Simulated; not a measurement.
**Na2WO4 (Fd-3m): O_i (8-fold void), q = −2**

Wanted: the geometry of O_i (8-fold void) at charge −2 in Na2WO4 (Fd-3m), and the states that it brings. We take a cell of 56 host atoms with 1 O put in.

Main program and level: unnamed code; plane-wave PAW DFT, PBEsol and r2SCAN; relaxation and single points of a defect supercell at fixed charge in a uniform background.

Report form: the programs' logs are mostly left out.

**1. The structure**

The cell holds 57 atoms: 16 Na, 8 W and 33 O. Cell: a = 9.109 Å, b = 9.109 Å, c = 9.109 Å, α = 90.0°, β = 90.0°, γ = 90.0°. It derives from Na2WO4 (space group Fd-3m). Nearest the centre at fractional (0.250, 0.250, 0.250): O57 at 0.00 Å, Na1 at 1.97 Å, Na13 at 1.97 Å, Na5 at 1.97 Å, Na9 at 1.97 Å, O41 at 2.16 Å, O45 at 2.16 Å, O49 at 2.16 Å. The cell carries charge −2.

Screening for the image-charge correction: ε∞ = 2.87, ε0 = 6.09, from a response run on this crystal (DFPT, PBEsol) at that run's own cell.

The cell's shortest repeat is 9.1 Å.

**2. Geometry, PBEsol**

Random displacements of about 0.05 Å break the site symmetry at the start, so that the relaxation can reach a distorted minimum if there is one. Forces are taken at one point at (¼, ¼, ¼). The cell holds 2 electrons more than the neutral one, with a uniform background that keeps it neutral on the whole.

Input file qm2.relax/input.yaml:

```yaml
crystal:
  lattice:
    - [9.1091061, 0.0, 0.0]
    - [0.0, 9.1091061, 0.0]
    - [0.0, 0.0, 9.1091061]
  atoms:
    - { symbol: Na, position: [0.125, 0.375, 0.375] }
    - { symbol: Na, position: [0.125, 0.875, 0.875] }
    - { symbol: Na, position: [0.625, 0.375, 0.875] }
    - { symbol: Na, position: [0.625, 0.875, 0.375] }
    - { symbol: Na, position: [0.375, 0.125, 0.375] }
    - { symbol: Na, position: [0.375, 0.625, 0.875] }
    - { symbol: Na, position: [0.875, 0.125, 0.875] }
    - { symbol: Na, position: [0.875, 0.625, 0.375] }
[... 44 atom lines left out ...]
    - { symbol: O, position: [0.38671203, 0.38671203, 0.38671203] }
    - { symbol: O, position: [0.38671203, 0.88671203, 0.88671203] }
    - { symbol: O, position: [0.88671203, 0.38671203, 0.88671203] }
    - { symbol: O, position: [0.88671203, 0.88671203, 0.38671203] }
  supercell: [1, 1, 1]
  defects: [{ interstitial: { symbol: O, position: [0.25, 0.25, 0.25] } }]
total_charge: -2
basis:
  ecutwfc: 420
  xc_grid: 2
hamiltonian:
  xc: pbesol
kpoints:
  mp_grid: { grid: [1, 1, 1], shift: [0.25, 0.25, 0.25] }
scf:
  occupations: { method: fixed }
  max_iter: 60
output:
  forces: true
  charged_corrections: { epsilon: 2.87, static_epsilon: 6.09 }
relax:
  f_tol: 0.02
  max_steps: 80
  random_displacement: { amplitude: 0.05, seed: 9807 }
checkpoint:
  write: "../qm2.relax.run"
  compress: false
  write_wavefunctions: true
  write_every: 100000
```

On the command line:

```console
$ dft run input.yaml --threads 4 --pin off --max-ram 7536MiB --backend cpu --events-out ev --progress --plain --runs-dir out
```

It took 62 s on 4 threads of Arm Neoverse V2, shared host; peak memory 1.5 GiB; 3.8 min of CPU time.

The steps of the relaxation:

| step | energy less that of the first step (eV) | largest force component (eV/Å) |
| --- | --- | --- |
| 1 | 0.0000 | 4.7719 |
| 2 | -3.2000 | 1.3302 |
| 3 | -3.8987 | 0.2418 |
| 4 | -3.9896 | 0.1149 |
| 5 | -3.9921 | 0.0242 |
| 6 | -3.9924 | 0.0131 |

The atoms that moved most (Å, from the sites as typed, ahead of the random displacement, the mean shift of all atoms taken out):

| atom | dx | dy | dz | length |
| --- | --- | --- | --- | --- |
| O53 | 0.217 | 0.202 | 0.203 | 0.359 |
| O49 | -0.208 | -0.209 | 0.204 | 0.358 |
| O45 | -0.199 | 0.206 | -0.213 | 0.358 |
| O41 | 0.200 | -0.207 | -0.204 | 0.353 |
| W24 | 0.179 | 0.175 | 0.175 | 0.305 |
| W21 | -0.175 | -0.176 | 0.174 | 0.303 |
| W22 | -0.173 | 0.174 | -0.177 | 0.302 |
| W23 | 0.171 | -0.173 | -0.173 | 0.298 |

The largest force component ends at 0.0131 eV/Å, within the tolerance of 0.02 eV/Å. The energy fell by 3.99 eV, counted from the randomly displaced start.

Neighbours of O57 at the end:

| atom | distance (Å) |
| --- | --- |
| Na1 | 2.016 |
| Na5 | 2.019 |
| Na9 | 2.019 |
| Na13 | 2.020 |
| O53 | 2.504 |
| O49 | 2.514 |
| O45 | 2.515 |
| O41 | 2.523 |

**3. Single point**

Defect states can disperse in a cell of this size, so the energy is taken again at a 2×2×2 shifted mesh, on the relaxed structure. This run also reports how far each state near the gap is spread.

The sampling is now a 2×2×2 shifted mesh.

Input file qm2.point/input.yaml:

```yaml
crystal:
  checkpoint: "../qm2.relax.run"
  host: checkpoint
total_charge: -2
basis:
  ecutwfc: 420
  xc_grid: 2
hamiltonian:
  xc: pbesol
kpoints:
  mp_grid: { grid: [2, 2, 2], shift: [0.5, 0.5, 0.5] }
scf:
  occupations: { method: fermi_dirac, width: 0.01 }
  max_iter: 60
output:
  forces: true
  eigenvalues: true
  charged_corrections:
    epsilon: 2.87
    static_epsilon: 6.09
    defect_position: [0.25, 0.25, 0.25]
  eigenstates: { localisation: true }
  populations: true
  band_densities: [{ bands: [v1, v1] }, { bands: [c1, c1] }]
  write_density: true
  write_potential: true
  volumetric_format: npy
checkpoint:
  read: "../qm2.relax.run"
  write: "../qm2.point.run"
  compress: false
  write_wavefunctions: false
  write_every: 100000
```

Elapsed: 51 s, on 4 threads; peak memory 3.9 GiB; 3.3 min of CPU time.

Under PBEsol at a 2×2×2 shifted mesh the largest force component on this structure is 0.03 eV/Å.

From eigenstates.tsv, first k-point; energies on the run's zero. The participation number counts the atoms that a state is spread over, of 57; bands count from 0.

| spin | band | energy (eV) | occupation | participation | largest share on | share |
| --- | --- | --- | --- | --- | --- | --- |
| both | 222 | 4.459 | 2.00 | 10.9 | O53 | 0.20 |
| both | 223 | 4.462 | 2.00 | 11.8 | O53 | 0.19 |
| both | 224 | 4.471 | 2.00 | 12.7 | O49 | 0.13 |
| both | 225 | 8.386 | 2.00 | 1.7 | O57 | 0.76 |
| both | 226 | 8.394 | 2.00 | 1.7 | O57 | 0.75 |
| both | 227 | 8.399 | 2.00 | 1.7 | O57 | 0.76 |
| both | 228 | 9.441 | 0.00 | 10.0 | W19 | 0.17 |
| both | 229 | 9.464 | 0.00 | 8.6 | W19 | 0.29 |
| both | 230 | 9.465 | 0.00 | 8.7 | W18 | 0.25 |
| both | 231 | 9.513 | 0.00 | 10.2 | W19 | 0.23 |
| both | 232 | 9.513 | 0.00 | 10.1 | W18 | 0.20 |

Under PBEsol at the first k-point of a 2×2×2 shifted mesh, the highest filled state is spread over 2 of 57 atoms, and the lowest empty one, 1.04 eV above it, is spread over 10 of 57 atoms.

Valence electrons by atom (Löwdin), nearest atoms first, with the excess over far atoms of the same element, which can also hold differences between inequivalent host sites (the log counts sites from 0):

| atom | distance from the centre (Å) | electrons | excess |
| --- | --- | --- | --- |
| O57 | 0.02 | 7.152 | 0.375 |
| Na13 | 2.01 | 8.289 | 0.016 |
| Na5 | 2.01 | 8.289 | 0.016 |
| Na9 | 2.02 | 8.289 | 0.016 |
| Na1 | 2.03 | 8.289 | 0.016 |
| O41 | 2.51 | 6.568 | -0.210 |
| O49 | 2.51 | 6.565 | -0.213 |
| O53 | 2.52 | 6.564 | -0.214 |

Smooth density of the highest filled band in the ac plane at fractional y = 0.250, through the centre, with atoms of W and O within 0.45 Å of it.

Ten steps, logarithmic in the rise over the least value, from '_' (0.0 Å⁻³) to '@' (1.4 Å⁻³), each cell a mean:
```
____________________________________________________
____________________________________________________
____________________________________________________
____________________________________________________
____________________________________________________
____________________________________________________
____________________________________________________
____________________________________________________
____________________________________________________
____________________________________________________
____________________________________________________
____________________________________________________
____________________________________________________
____________......__________________________________
__________..::--::..________________________________
________..--==++==--..______________________________
____..::--++##%%##==::..____________________________
____..--++%%@@@@##==::..____________________________
____..--**@@@@##++--::..____________________________
____..::==**##++--....______________________________
______..::----::..__________________________________
________........____________________________________
____________________________________________________
____________________________________________________
```
Columns run along a (9.1 Å), rows up along c (9.1 Å). Atoms in or near the plane, at fractional coordinates: W at (0.25, 0.75), W at (0.75, 0.25), O at (0.25, 0.25).

Smooth density of the lowest empty band in the ac plane at fractional y = 0.250, through the centre, with atoms of W and O within 0.45 Å of it.

Ten steps, logarithmic in the rise over the least value, from '_' (0.00 Å⁻³) to '@' (0.31 Å⁻³), each cell a mean:
```
____________________________________________________
__________::----..__________________________________
________::++****==__________________________________
________::##@@@@++__________________________________
______::::**@@%%==::..______________________________
____..==**********++::______________________________
____..--++**%%##++==::______________________________
________..##@@@@++__________________________________
________::**%%##++__________________________________
________..--++==::__________________________________
__________......____________________________________
____________________________________________________
____________________________________________________
____________________________________________________
____________________________________..----__________
________________________________..::::**++..::..____
______________________________--++##******##**==::__
____________________________..==##@@@@**##@@%%**--__
____________________________..--**@@%%****@@%%++::__
______________________________..--++--**++====--..__
____________________________________::++==__________
____________________________________......__________
____________________________________________________
____________________________________________________
```
Columns run along a (9.1 Å), rows up along c (9.1 Å). Atoms in or near the plane, at fractional coordinates: W at (0.25, 0.75), W at (0.75, 0.25), O at (0.25, 0.25).

Electrostatic potential energy in the ac plane at fractional y = 0.250, through the centre, with atoms of W and O within 0.45 Å of it. With pseudopotentials it is smooth inside the atoms' cores, unlike the true potential.

Ten even steps from '_' (-47 eV) to '@' (13 eV), each cell a mean:
```
@@@@@@@@@@@@@@@@@@@@@@@@@@@@@@@@@@@@@@@@@@@@@@@@@@@@
@@@@@@@@@@@@@@@@@@@@@@@@@@@@@@@@@@@@@@@@@@@@@@@@@@@@
@@@@@@@@%%%%%%%%%%@@@@@@@@@@@@@@@@@@@@@@@@@@@@@@@@@@
@@@@@@%%##++====**%%@@@@@@@@@@@@@@@@@@@@@@@@@@@@@@@@
@@@@@@%%++..____::**%%@@@@@@@@@@@@@@@@@@@@@@@@@@@@@@
@@@@@@##--________++%%@@@@@@@@@@@@@@@@@@@@@@@@@@@@@@
@@@@@@##==______..**%%@@@@@@@@@@@@@@@@@@@@@@@@@@@@@@
@@@@@@%%**--..::==##%%@@@@@@@@@@@@@@@@@@@@@@@@@@@@@@
@@@@@@@@%%##****##%%@@@@@@@@@@@@@@@@@@@@@@@@@@@@@@@@
@@@@@@@@@@@@%%%%@@@@@@@@@@@@@@@@@@@@@@@@@@@@@@@@@@@@
@@@@@@@@@@@@@@@@@@@@@@@@@@@@@@@@@@@@@@@@@@@@@@@@@@@@
@@@@@@@@@@@@@@@@@@@@@@@@@@@@@@@@@@@@@@@@@@@@@@@@@@@@
@@@@@@@@@@@@@@@@@@@@@@@@@@@@@@@@@@@@@@@@@@@@@@@@@@@@
@@@@@@@@@@@@@@@@@@@@@@@@@@@@@@@@@@@@@@@@@@@@@@@@@@@@
@@@@@@@@@@@@@@@@@@@@@@@@@@@@@@@@@@%%%%%%%%%%@@@@@@@@
@@@@@@@@@@@@@@@@@@@@@@@@@@@@@@@@%%##++====**%%@@@@@@
@@@@@@@@@@##==++%%@@@@@@@@@@@@@@%%++..____::**%%@@@@
@@@@@@@@@@==..::**@@@@@@@@@@@@@@##--________++%%@@@@
@@@@@@@@@@++::--##@@@@@@@@@@@@@@##==______..**%%@@@@
@@@@@@@@@@@@##%%@@@@@@@@@@@@@@@@%%**--..::==##%%@@@@
@@@@@@@@@@@@@@@@@@@@@@@@@@@@@@@@@@%%##****##%%@@@@@@
@@@@@@@@@@@@@@@@@@@@@@@@@@@@@@@@@@@@@@%%%%@@@@@@@@@@
@@@@@@@@@@@@@@@@@@@@@@@@@@@@@@@@@@@@@@@@@@@@@@@@@@@@
@@@@@@@@@@@@@@@@@@@@@@@@@@@@@@@@@@@@@@@@@@@@@@@@@@@@
```
Columns run along a (9.1 Å; values clipped at the 3rd and 97th percentile), rows up along c (9.1 Å). Atoms in or near the plane, at fractional coordinates: W at (0.25, 0.75), W at (0.75, 0.25), O at (0.25, 0.25).

**4. Single point, r2SCAN**

r2SCAN on the same structure is run to see how far the result rests on the functional, though not on the errors that semilocal functionals share; the sampling changes too, to one point at (¼, ¼, ¼), so differences hold both changes.

The sampling is now one point at (¼, ¼, ¼).

Input file qm2.r2scan/input.yaml:

```yaml
crystal:
  checkpoint: "../qm2.relax.run"
  host: checkpoint
total_charge: -2
basis:
  ecutwfc: 500
  xc_grid: 2
hamiltonian:
  xc: r2scan
kpoints:
  mp_grid: { grid: [1, 1, 1], shift: [0.25, 0.25, 0.25] }
scf:
  occupations: { method: fermi_dirac, width: 0.01 }
  max_iter: 60
output:
  forces: true
  eigenvalues: true
  charged_corrections:
    epsilon: 2.87
    static_epsilon: 6.09
    defect_position: [0.25, 0.25, 0.25]
checkpoint:
  write: "../qm2.r2scan.run"
  compress: false
  write_wavefunctions: false
  write_every: 100000
```

The job ended after 26 s (4 threads; peak memory 1.9 GiB; 100 s of CPU time).

Under r2SCAN at one point at (¼, ¼, ¼) the largest force component on this structure is 0.21 eV/Å, so it isn't at rest in these settings. Filled and empty levels lie 1.05 eV apart, against 1.04 eV under PBEsol at the same k-points.

From the caveats of place-levels on the PBEsol run of this state at a 2×2×2 shifted mesh, each cut to its opening words:

- charge −2: it parts from the run that its charge is read beside by 2 carriers, of which the mean alone is read, by the spins about the atoms: that is narrow, but one of [...]
- charge −2: its alignment with the host at atomic sites is doubtful: the mean over the far sites moves by +0.2667 eV from their farther parts to their nearer, more than [...]

**5. What came out**

- charge: −2
- total moment: none, the run has no spin polarisation
- energy gained in the first finished relaxation of this state as set up: 3.99 eV, from the start as set up
- largest displacement from the places given at the start (PBEsol): 0.36 Å
- neighbours of O57 (PBEsol): Na 2.02, Na 2.02, Na 2.02, Na 2.02, O 2.50, O 2.51, O 2.51, O 2.52 Å
- correction by place-levels, image charge and alignment (PBEsol): 0.95 eV
- highest filled state at the first k-point: spread over 2 of 57 atoms
- lowest empty state at the first k-point: 1.04 eV above it, spread over 10 of 57 atoms

What this shows: At charge −2 the cell relaxes by 3.99 eV from its start (a figure that depends in part on that start) in its first finished relaxation; after the last one (PBEsol) atoms stand up to 0.36 Å from the places given at the start; at the first k-point the highest filled state is spread over 2 of 57 atoms and the lowest empty one lies 1.04 eV above it. place-levels (PBEsol) holds charge −2 at 0 μB (lowest) and 2 μB (1.17 eV over the lowest), and puts (−1/−2) at 4.58 eV above the valence top, with a gap of 4.98 eV. The energy fell by 3.992 eV from the randomly displaced start; against the sites as typed, O53 ends farthest off, by 0.36 Å, once the mean shift is taken out. Against a neutral run at the same places, place-levels reads the difference in charge as narrow (1.45 Å where it is widest against the cell, wide from 1.58 Å); the carrier so read can be that of either run. Limits: PBEsol makes the gap too small and tends to spread out bound carriers; spin–orbit coupling, which can matter with heavy atoms, is left out.

[Logs are printed without paths, hosts, clocks, repeated set-up lines and the standing remarks that a program may print on its own settings, such as how far it seeks lower states.]

[Hosts, paths, dates, database ids (printed as entryN), source tags and the programs' standing remarks are cut or masked in the printed files.]

[A defect's name tells the site on which it was built; relaxed atoms can leave that site.]

[For some hosts the program warned that the k-mesh of the response run may be too coarse for force constants and the static dielectric constant; such warnings are not shown here.]
